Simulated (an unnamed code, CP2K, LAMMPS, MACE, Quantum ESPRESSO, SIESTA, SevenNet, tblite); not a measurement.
# Running Li+ BF4- in gamma-butyrolactone and acetonitrile and diethyl carbonate at 360 K (102 atoms) with SIESTA

How do the settings of SIESTA change the result for Li+ BF4- in gamma-butyrolactone and acetonitrile and diethyl carbonate at 360 K (102 atoms)? A plane-wave run serves as the yardstick.

Calculated with SIESTA 5.4.2; the method is named at each step.

## 1. The structure

The cell holds 102 atoms: 30 C, 12 O, 50 H, 4 N, 1 B, 4 F and 1 Li. Cell: a = 10.567 Å, b = 10.567 Å, c = 10.567 Å, α = 90.0°, β = 90.0°, γ = 90.0°. 3 gamma-butyrolactone, 4 acetonitrile, 2 diethyl carbonate, 1 Li+, 1 BF4- placed at random, at 1.06 g/cm³; overlaps pushed apart, then 10 ps at 550 K with stiff harmonic cages for PF6 and BF4 with UFF radii; Joung-Cheatham ions (J. Phys. Chem. B 112, 9020 (2008)); MMFF94 bonds, angles, torsions, charges and radii (Halgren, J. Comput. Chem. 17, 490 (1996)) in harmonic and 12-6 forms; charges of ions scaled by 0.8. Snapshot after 30 ps at 360 K and fixed volume.

The yardstick, on the same geometry:

```
method                                           : Kohn-Sham DFT, PBE, SSSP efficiency 1.3.0 pseudopotentials, plane waves (Quantum ESPRESSO 7.5); sssp-pbe-1.3.0-efficiency, cutoffs 60/480 Ry, Γ point
r.m.s. force component                           : 1.014 eV/Å
longest force                                    : 3.788 eV/Å
pressure                                         : 2.816 GPa
gap (highest filled to lowest empty level) : 4.335 eV
time                                             : 2.6 min on 2 MPI ranks of Arm Neoverse V2, shared host
CPU time                                         : 5.2 min
```

## 2. PBE, DZP, shift 0.01 Ry, mesh 500 Ry

Method: Kohn-Sham DFT, PBE, PseudoDojo 0.4.1 norm-conserving pseudopotentials (converted to PSML), numerical atomic orbitals (DZP), diagonalisation.

The .psml files are PseudoDojo norm-conserving potentials that we converted to this format, checked against plane waves on the same files for H, C, O, Si, Ge and Ca alone.

File input.fdf:

```
SystemLabel cell
NumberOfAtoms 102
NumberOfSpecies 7
%block ChemicalSpeciesLabel
  1 6 C
  2 8 O
  3 1 H
  4 7 N
  5 5 B
  6 9 F
  7 3 Li
%endblock ChemicalSpeciesLabel
LatticeConstant 1.0 Ang
%block LatticeVectors
  10.56699 0.00000 0.00000
  0.00000 10.56699 0.00000
  0.00000 0.00000 10.56699
%endblock LatticeVectors
PAO.BasisSize DZP
PAO.EnergyShift 0.01 Ry
PAO.Polarization.NonPerturbative T
XC.Functional GGA
XC.Authors PBE
MeshCutoff 500 Ry
%block kgrid_Monkhorst_Pack
  1 0 0 0.0
  0 1 0 0.0
  0 0 1 0.0
%endblock kgrid_Monkhorst_Pack
SolutionMethod diagon
OccupationFunction FD
ElectronicTemperature 580 K
SCF.Mixer.Method Pulay
SCF.Mixer.Weight 0.15
SCF.Mixer.History 8
SCF.Mix Hamiltonian
MaxSCFIterations 300
SCF.DM.Tolerance 1e-04
SCF.H.Tolerance 1.0e-3 eV
WriteForces T
Write.HirshfeldPop T
Write.VoronoiPop T
Write.DM F
Write.H F
XML.Write F
AtomicCoordinatesFormat Fractional
%block AtomicCoordinatesAndAtomicSpecies
  0.08931 0.41457 0.01219 1
  0.14601 0.27961 0.05319 1
  0.27358 0.28756 0.09245 2
  0.28707 0.31794 0.21519 1
  0.20092 0.33737 0.29217 2
  0.41157 0.33874 0.23287 2
  0.45425 0.37166 0.35481 1
  0.43811 0.51579 0.36926 1
  0.00711 0.42183 0.95010 3
  0.07456 0.46043 0.09976 3
  0.16906 0.45296 0.96071 3
  0.09039 0.24456 0.13283 3
  0.12743 0.20909 0.98524 3
  0.41251 0.31847 0.43356 3
  0.55712 0.35521 0.35244 3
  0.48665 0.56900 0.29705 3
  0.34137 0.54388 0.36845 3
  0.48051 0.54643 0.46108 3
  0.75336 0.18022 0.14013 1
  0.74701 0.28553 0.05404 1
  0.76821 0.39601 0.12666 2
  0.71484 0.50385 0.07363 1
  0.66092 0.51784 0.97218 2
  0.73012 0.59830 0.16070 2
  0.68085 0.71359 0.11394 1
  0.78100 0.79023 0.05261 1
  0.66620 0.19205 0.20238 3
  0.75462 0.09041 0.08921 3
  0.84122 0.18104 0.19045 3
  0.83268 0.28617 0.99645 3
  0.65984 0.28988 0.99973 3
  0.59149 0.71189 0.06075 3
  0.65032 0.77208 0.19643 3
  0.84502 0.73770 0.99026 3
  0.74551 0.87226 0.99855 3
  0.83934 0.82711 0.13537 3
  0.15063 0.99501 0.70640 2
  0.07744 0.06589 0.65232 1
  0.03965 0.18331 0.70487 1
  0.99441 0.26443 0.60085 1
  0.96507 0.16864 0.50142 1
  0.04862 0.06722 0.52451 2
  0.97091 0.16456 0.77641 3
  0.11585 0.23653 0.75110 3
  0.92057 0.32252 0.62324 3
  0.07105 0.32741 0.57458 3
  0.86346 0.13940 0.49243 3
  0.98406 0.20744 0.40894 3
  0.38283 0.53314 0.78010 2
  0.29132 0.58601 0.72948 1
  0.28750 0.71724 0.66959 1
  0.16959 0.71054 0.58854 1
  0.09296 0.61413 0.65576 1
  0.18508 0.52317 0.69325 2
  0.26954 0.79030 0.74719 3
  0.36898 0.73632 0.61158 3
[... 42 atom lines left out ...]
  0.52283 0.17741 0.69005 6
  0.66669 0.32538 0.59951 6
  0.64802 0.31741 0.80370 6
  0.55068 0.47270 0.81886 7
%endblock AtomicCoordinatesAndAtomicSpecies
```

Started as:

```
> OMP_NUM_THREADS=1 mpirun -np 2 siesta < input.fdf > output.txt
```

Log:

```text
Version         : 5.4.2
reinit: System Name:
reinit: System Label: cell
initatom: Reading input for the pseudopotentials and atomic orbitals ----------
Species number:   1 Atomic number:    6 Label: C
Species number:   2 Atomic number:    8 Label: O
Species number:   3 Atomic number:    1 Label: H
Species number:   4 Atomic number:    7 Label: N
Species number:   5 Atomic number:    5 Label: B
Species number:   6 Atomic number:    9 Label: F
Species number:   7 Atomic number:    3 Label: Li
Ground state valence configuration (from tables):   2s02  2p02  3d00  4f00
Ground state valence configuration (from tables):   2s02  2p04  3d00  4f00
Ground state valence configuration (from tables):   1s01  2p00  3d00  4f00
Ground state valence configuration (from tables):   2s02  2p03  3d00  4f00
Ground state valence configuration (from tables):   2s02  2p01  3d00  4f00
Ground state valence configuration (from tables):   2s02  2p05  3d00  4f00
Ground state valence configuration (from tables):   2s01  2p00  3d00  4f00
---- Processing specs for species: C
GGA--PBE XC_GGA_X_PBE--XC_GGA_C_PBE pb
---- Processing specs for species: O
GGA--PBE XC_GGA_X_PBE--XC_GGA_C_PBE pb
---- Processing specs for species: H
GGA--PBE XC_GGA_X_PBE--XC_GGA_C_PBE pb
---- Processing specs for species: N
GGA--PBE XC_GGA_X_PBE--XC_GGA_C_PBE pb
---- Processing specs for species: B
GGA--PBE XC_GGA_X_PBE--XC_GGA_C_PBE pb
---- Processing specs for species: F
GGA--PBE XC_GGA_X_PBE--XC_GGA_C_PBE pb
---- Processing specs for species: Li
GGA--PBE XC_GGA_X_PBE--XC_GGA_C_PBE pb
Semicore shell(s) with  2 electrons included in the valence for Li
Semicore shell(s): 1s
C pseudopotential only contains V_ls up to l=1 -- lmxkb reset.
O pseudopotential only contains V_ls up to l=2 -- lmxkb reset.
H pseudopotential only contains V_ls up to l=1 -- lmxkb reset.
N pseudopotential only contains V_ls up to l=1 -- lmxkb reset.
B pseudopotential only contains V_ls up to l=1 -- lmxkb reset.
[... lines left out ...]
Total number of electrons:   296.000000
[... lines left out ...]
Gamma-point calculation with multiply-connected orbital pairs
Folding of H and S implicitly performed
Folding of H and S implicitly performed
new_DM -- step:     1
Initializing Density Matrix...
Attempting to read DM from file... Failed...
DM filled with atomic data:
InitMesh: MESH = 144 x 144 x 144 = 2985984
InitMesh: Mesh cutoff (required, used) =   500.000   513.245 Ry
stepf: Fermi-Dirac step function
        iscf     Eharris(eV)        E_KS(eV)     FreeEng(eV)     dDmax    Ef(eV) dHmax(eV)
   scf:    1   -15165.642543   -15148.137302   -15148.137302  1.940543 -5.962772  6.878187
   scf:    2   -15176.521930   -15163.868301   -15163.868301  0.070559 -5.556500  4.527281
   scf:    3   -15174.317328   -15171.951849   -15171.951849  0.114920 -5.025383  1.798377
[...]
scf:   12   -15172.937483   -15172.937483   -15172.937483  0.000081 -5.010176  0.001193
   scf:   13   -15172.937483   -15172.937483   -15172.937483  0.000049 -5.010531  0.000734
SCF Convergence by DM+H criterion
max |DM_out - DM_in|         :     0.0000488483
max |H_out - H_in|      (eV) :     0.0007340136
SCF cycle converged after 13 iterations
Using DM_out to compute the final energy and forces
siesta: E_KS(eV) =           -15172.9375
siesta: E_KS - E_eggbox =    -15172.9375
siesta: Atomic forces (eV/Ang):
     1    1.902486   -2.427591   -0.207726
     2   -3.227916    1.817722    0.317026
     3    0.580515   -0.451926   -1.389998
[...]
101   -0.695659    0.667259    1.627476
   102    0.484355    0.371534   -0.080145
----------------------------------------
   Tot   -0.006393   -0.008356    0.008231
----------------------------------------
   Max    4.714621
   Res    1.380433    sqrt( Sum f_i^2 / 3N )
----------------------------------------
   Max    4.714621    constrained
Stress tensor Voigt[x,y,z,yz,xz,xy] (kbar):      -56.89      -65.75      -66.77       -1.63        5.26       -9.08
(Free)E + p*V (eV/cell)   -15126.4397
Target enthalpy (eV/cell)   -15172.9375
siesta: Program's energy decomposition (eV):
siesta: Ebs     =     -4261.574728
siesta: Eions   =     24400.157179
siesta: Ena     =      5216.641683
siesta: Ekin    =     10493.637635
siesta: Enl     =     -1658.320902
siesta: DEna    =      -251.553538
siesta: DUscf   =        28.943478
siesta: Ex      =     -4268.655626
siesta: Ec      =      -333.473034
siesta: Exc     =     -4602.128660
siesta: Eharris =    -15172.937483
siesta: Etot    =    -15172.937483
siesta: FreeEng =    -15172.937483
siesta: Final energy (eV):
siesta:  Band Struct. =   -4261.574728
siesta:       Kinetic =   10493.637635
siesta:       Hartree =    9071.818053
siesta:         Exch. =   -4268.655626
siesta:         Corr. =    -333.473034
siesta:   Exch.-corr. =   -4602.128660
siesta:  Ion-electron =  -27709.346527
siesta:       Ion-ion =   -2426.917984
siesta:         Total =  -15172.937483
siesta:         Fermi =      -5.010531
siesta: Stress tensor (static) (eV/Ang**3):
siesta:    -0.035509   -0.005665    0.003285
siesta:    -0.005665   -0.041037   -0.001017
siesta:     0.003285   -0.001017   -0.041676
siesta: Cell volume =       1179.923604 Ang**3
siesta: Pressure (static):
siesta:                Solid            Molecule  Units
siesta:           0.00042920          0.00051732  Ry/Bohr**3
siesta:           0.03940743          0.04749772  eV/Ang**3
siesta:          63.13766422         76.09973178  kBar
    Orbital volume contribution        =          29.974194 eV
    (Free)E + p_basis*V_orbitals       =      -15142.963289 eV
    (Free)Eharris+ p_basis*V_orbitals  =      -15142.963290 eV
Hirshfeld Atomic Populations:
Atom #   charge [q] valence [e]  Species
     1    -0.091003    4.091003  C
     2     0.027002    3.972998  C
     3    -0.033471    6.033471  O
     4     0.214445    3.785555  C
     5    -0.225145    6.225145  O
     6    -0.057593    6.057593  O
[...]
9     0.033348    0.966652  H
    10     0.008847    0.991153  H
    11     0.008210    0.991790  H
[...]
75    -0.182028    5.182028  N
[...]
81    -0.157376    5.157376  N
[...]
87    -0.182875    5.182875  N
[...]
97     0.123909    2.876091  B
    98    -0.174785    7.174785  F
    99    -0.152704    7.152704  F
   100    -0.142745    7.142745  F
[...]
102     0.131796    2.868204  Li
--------------------
 Total     0.000005
Voronoi Atomic Populations:
Atom #   charge [q] valence [e]  Species
[...]
61    -0.180975    6.180975  O
[...]
66    -0.041993    6.041993  O
[...]
87    -0.183520    5.183520  N
[...]
91    -0.032356    4.032356  C
    92     0.074977    3.925023  C
    93    -0.178942    5.178942  N
[...]
95     0.031749    0.968251  H
    96     0.054176    0.945824  H
    97     0.185306    2.814694  B
[...]
100    -0.161500    7.161500  F
   101    -0.142334    7.142334  F
   102     0.076584    2.923416  Li
--------------------
 Total     0.000005
```

Banners, paths, timers and routine set-up lines are dropped from the logs unmarked, and long logs keep their key lines alone; longer cuts are marked.

Compared with the plane-wave run:

```
r.m.s. force component                           : 1.38 eV/Å
r.m.s. difference of force components            : 697.6 meV/Å
longest difference of force vectors              : 3598 meV/Å
force difference over r.m.s. force               : 68.77 %
slope of forces against the reference's          : 1.19
correlation of force components                  : 0.8741
gap (highest filled to lowest empty level) : 4.221 eV
gap difference                                   : -0.1147 eV
pressure                                         : 6.314 GPa
pressure difference                              : 3.498 GPa
```

This run lies far from the reference in forces at the same functional.

Length of the force difference by element (eV/Å):

```tsv
element	atoms	mean	most
B	1	0.41	0.41
C	30	0.85	3.0
F	4	0.95	1.1
H	50	0.57	0.82
Li	1	0.040	0.040
N	4	3.5	3.6
O	12	1.6	2.4
```

Levels nearest the highest filled one (eV from it): -1.08, -0.95, -0.83, -0.79, -0.76, -0.68, -0.63, -0.56, -0.53, -0.28, -0.26, 0.00, 4.22, 4.75, 4.77, 5.26, 5.28, 5.60, 5.89, 6.00, 6.13, 6.21, 6.44, 6.46.

A closer look about C86, which bears the longest force: 10 atoms, nearest first, numbered in the order of the input, with positions taken from that point.

```tsv
atom	x	y	z	distance (Å)	bonds	Hirshfeld charge (e)	Fx	Fy	Fz (eV/Å)
C86	0.00	0.00	0.00	0.00	2	0.09	-4.69	0.06	4.46
N87	0.88	0.01	-0.73	1.14	1	-0.18	4.71	0.00	-4.27
C85	-0.90	0.03	1.16	1.47	4	-0.04	-1.78	0.29	-1.85
H89	-0.31	0.23	2.00	2.03	1	0.05	1.41	0.32	2.32
H90	-1.49	-0.90	1.28	2.16	1	0.05	0.09	-0.14	-0.11
H88	-1.67	0.86	1.12	2.18	1	0.04	0.30	-0.37	-0.37
N75	-2.74	0.19	-1.34	3.06	1	-0.18	0.19	4.29	3.52
H95	-0.22	1.64	-2.83	3.28	1	0.03	-0.67	0.28	0.50
H33	2.36	-1.98	-1.19	3.30	1	0.01	0.06	-0.39	0.40
H68	1.84	-1.60	2.30	3.35	1	0.05	0.12	-0.81	-0.66
```

Forces lie 69 % from the reference's.

## 3. PBE, SZ, shift 0.01 Ry, mesh 500 Ry

Method: Kohn-Sham DFT, PBE, PseudoDojo 0.4.1 norm-conserving pseudopotentials (converted to PSML), numerical atomic orbitals (SZ), diagonalisation.

Changes to input.fdf since step 2:

```diff
@@ -18,3 +18,3 @@
 %endblock LatticeVectors
-PAO.BasisSize DZP
+PAO.BasisSize SZ
 PAO.EnergyShift 0.01 Ry
```

Started as:

```
> OMP_NUM_THREADS=1 siesta < input.fdf > output.txt
```

Log:

```text
Version         : 5.4.2
reinit: System Name:
reinit: System Label: cell
initatom: Reading input for the pseudopotentials and atomic orbitals ----------
Species number:   1 Atomic number:    6 Label: C
Species number:   2 Atomic number:    8 Label: O
Species number:   3 Atomic number:    1 Label: H
Species number:   4 Atomic number:    7 Label: N
Species number:   5 Atomic number:    5 Label: B
Species number:   6 Atomic number:    9 Label: F
Species number:   7 Atomic number:    3 Label: Li
Ground state valence configuration (from tables):   2s02  2p02  3d00  4f00
[... lines left out ...]
SCF Convergence by DM+H criterion
[... lines left out ...]
SCF cycle converged after 14 iterations
[... lines left out ...]
   Max   11.971460
[... lines left out ...]
   Max   11.971460    constrained
Stress tensor Voigt[x,y,z,yz,xz,xy] (kbar):     -235.80     -237.03     -249.86       -6.97        9.85      -10.94
[... lines left out ...]
siesta: FreeEng =    -15054.262986
[... lines left out ...]
siesta:         Fermi =      -4.456894
[... lines left out ...]
siesta:         240.89593742        293.60148801  kBar
[... lines left out ...]
     1    -0.085656    4.085656  C
     2     0.043938    3.956062  C
     3    -0.086065    6.086065  O
     4     0.216045    3.783955  C
     5    -0.232427    6.232427  O
     6    -0.104576    6.104576  O
[...]
9     0.037929    0.962071  H
    10     0.013437    0.986563  H
    11     0.018932    0.981068  H
[...]
75    -0.156866    5.156866  N
[...]
81    -0.137311    5.137311  N
[...]
87    -0.162679    5.162679  N
[...]
97     0.247190    2.752810  B
    98    -0.260041    7.260041  F
    99    -0.226890    7.226890  F
   100    -0.213385    7.213385  F
[...]
102     0.228513    2.771487  Li
--------------------
 Total    -0.000001
Voronoi Atomic Populations:
Atom #   charge [q] valence [e]  Species
[...]
61    -0.173015    6.173015  O
[...]
66    -0.085263    6.085263  O
[...]
87    -0.171187    5.171187  N
[...]
91     0.007194    3.992806  C
    92     0.062976    3.937024  C
    93    -0.160029    5.160029  N
[...]
95     0.026132    0.973868  H
    96     0.050840    0.949160  H
    97     0.326619    2.673381  B
[...]
100    -0.230236    7.230236  F
   101    -0.224219    7.224219  F
   102     0.163772    2.836228  Li
--------------------
 Total    -0.000001
```

Compared with the plane-wave run:

| Item | Value |
| --- | --- |
| r.m.s. force component | 3.248 eV/Å |
| r.m.s. difference of force components | 2866 meV/Å |
| longest difference of force vectors | 13140 meV/Å |
| force difference over r.m.s. force | 282.5 % |
| slope of forces against the reference's | 1.636 |
| correlation of force components | 0.5109 |
| gap (highest filled to lowest empty level) | 1.877 eV |
| gap difference | -2.458 eV |
| pressure | 24.09 GPa |
| pressure difference | 21.27 GPa |

This is a coarse setting, run to see what it loses.

Against the first run (69 %), the force difference from the reference is 282 %, with 256 basis functions against 919: the smaller basis costs accuracy.

## 4. PBE, SZ, shift 0.02 Ry, mesh 500 Ry

Method: Kohn-Sham DFT, PBE, PseudoDojo 0.4.1 norm-conserving pseudopotentials (converted to PSML), numerical atomic orbitals (SZ), diagonalisation.

Changes to input.fdf since step 3:

```diff
@@ -19,3 +19,3 @@
 PAO.BasisSize SZ
-PAO.EnergyShift 0.01 Ry
+PAO.EnergyShift 0.02 Ry
 PAO.Polarization.NonPerturbative T
```

Log:

```text
Version         : 5.4.2
reinit: System Name:
reinit: System Label: cell
initatom: Reading input for the pseudopotentials and atomic orbitals ----------
Species number:   1 Atomic number:    6 Label: C
Species number:   2 Atomic number:    8 Label: O
Species number:   3 Atomic number:    1 Label: H
Species number:   4 Atomic number:    7 Label: N
Species number:   5 Atomic number:    5 Label: B
Species number:   6 Atomic number:    9 Label: F
Species number:   7 Atomic number:    3 Label: Li
Ground state valence configuration (from tables):   2s02  2p02  3d00  4f00
[... lines left out ...]
SCF Convergence by DM+H criterion
[... lines left out ...]
SCF cycle converged after 14 iterations
[... lines left out ...]
   Max   10.856246
[... lines left out ...]
   Max   10.856246    constrained
Stress tensor Voigt[x,y,z,yz,xz,xy] (kbar):     -214.73     -216.71     -229.60       -6.26        9.71      -11.80
[... lines left out ...]
siesta: FreeEng =    -15053.395646
[... lines left out ...]
siesta:         Fermi =      -3.304150
[... lines left out ...]
siesta:         220.34651588        268.88949697  kBar
[... lines left out ...]
     1    -0.068041    4.068041  C
     2     0.051630    3.948370  C
     3    -0.075934    6.075934  O
     4     0.187613    3.812387  C
     5    -0.221754    6.221754  O
     6    -0.094131    6.094131  O
[...]
9     0.032069    0.967931  H
    10     0.010074    0.989926  H
    11     0.012019    0.987981  H
[...]
75    -0.149290    5.149290  N
[...]
81    -0.132139    5.132139  N
[...]
87    -0.154917    5.154917  N
[...]
97     0.186045    2.813955  B
    98    -0.245846    7.245846  F
    99    -0.213474    7.213474  F
   100    -0.198656    7.198656  F
[...]
102     0.254553    2.745447  Li
--------------------
 Total    -0.000003
Voronoi Atomic Populations:
Atom #   charge [q] valence [e]  Species
[...]
61    -0.154196    6.154196  O
[...]
66    -0.074750    6.074750  O
[...]
87    -0.158970    5.158970  N
[...]
91     0.046915    3.953085  C
    92     0.048500    3.951500  C
    93    -0.151006    5.151006  N
[...]
95     0.014582    0.985418  H
    96     0.035196    0.964804  H
    97     0.258747    2.741253  B
[...]
100    -0.212907    7.212907  F
   101    -0.202326    7.202326  F
   102     0.172081    2.827919  Li
--------------------
 Total    -0.000003
```

Compared with the plane-wave run:

```
r.m.s. force component                           : 2.972 eV/Å
r.m.s. difference of force components            : 2571 meV/Å
longest difference of force vectors              : 11690 meV/Å
force difference over r.m.s. force               : 253.4 %
slope of forces against the reference's          : 1.582
correlation of force components                  : 0.5398
gap (highest filled to lowest empty level) : 1.787 eV
gap difference                                   : -2.548 eV
pressure                                         : 22.03 GPa
pressure difference                              : 19.22 GPa
```

This is a coarse setting, run to see what it loses.

Against the first run (69 %), the force difference from the reference is 253 %.

[end of part 1 of 2]

[Also dropped from logs without a mark: logging warnings of Python, and SIESTA's first energy breakdown and zero terms.]

[Logs are printed without paths, hosts, clocks, repeated set-up lines and the standing remarks that a program may print on its own settings, such as how far it seeks lower states.]

[Hosts, paths, dates, database ids (printed as entryN), source tags and the programs' standing remarks are cut or masked in the printed files.]

[The MMFF94 radii named for the starting cell were scaled by 0.96; in molecules described by MMFF94, hydrogen bound to N, O or S took a small fixed 12-6 site in their place.]
